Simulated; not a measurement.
# Calculated records

```xyz
6
Lattice="3.526 0.000 0.000 0.000 3.526 0.000 0.000 0.000 35.155" Properties=species:S:1:pos:R:3 subject="Optical response of a layer of NbVTe2N2 (model structure)" method="DFT, PBE+U, plane-wave PAW, default files, scalar-relativistic, independent-particle optical response without local fields (and 2 further levels or steps)" program="unnamed code" settings_of_one_run="response mesh 14×14×1, line width 0.1 eV, carrier damping 0.05 eV, cutoff 420 eV, Fermi-Dirac occupations, smearing width 0.1 eV, geometry relaxed, collinear spin, starting moments 0 0 0 2 0 0 μB" cost="3 runs, 12 min in all on 4 threads of Arm Neoverse V2, shared host (the runs of this entry)" notes="The run is spin-polarised, with a total moment of 1.77 μB a cell (absolute 2.49). Values taken over the cell’s volume include its vacuum. The program’s warnings: filled band counts differ across k points, optics band completion and optics on partly filled bands. The Fermi-Dirac width of 0.1 eV acts as an electron temperature of 1200 K in the carriers’ term. The carriers’ damping of 0.05 eV is typed, not computed; it shapes the response at the lowest energies. Spin-orbit coupling is left out although heavy atoms are present. The magnetic state comes from one start and need not be the lowest." gap_on_the_path="0 eV" strongest_absorbance_peak="4.12 eV" peak_absorbance="19.2 %"
Te    0.000    0.000    7.861
Te    1.763    1.763   13.947
Nb    1.763    1.763    9.887
V     0.000    0.000   11.869
N     1.763    0.000   10.848
N     0.000    1.763   10.848
```

[Logs are printed without paths, hosts, clocks, repeated set-up lines and the standing remarks that a program may print on its own settings, such as how far it seeks lower states.]

[Hosts, paths, dates, database ids (printed as entryN), source tags and the programs' standing remarks are cut or masked in the printed files.]
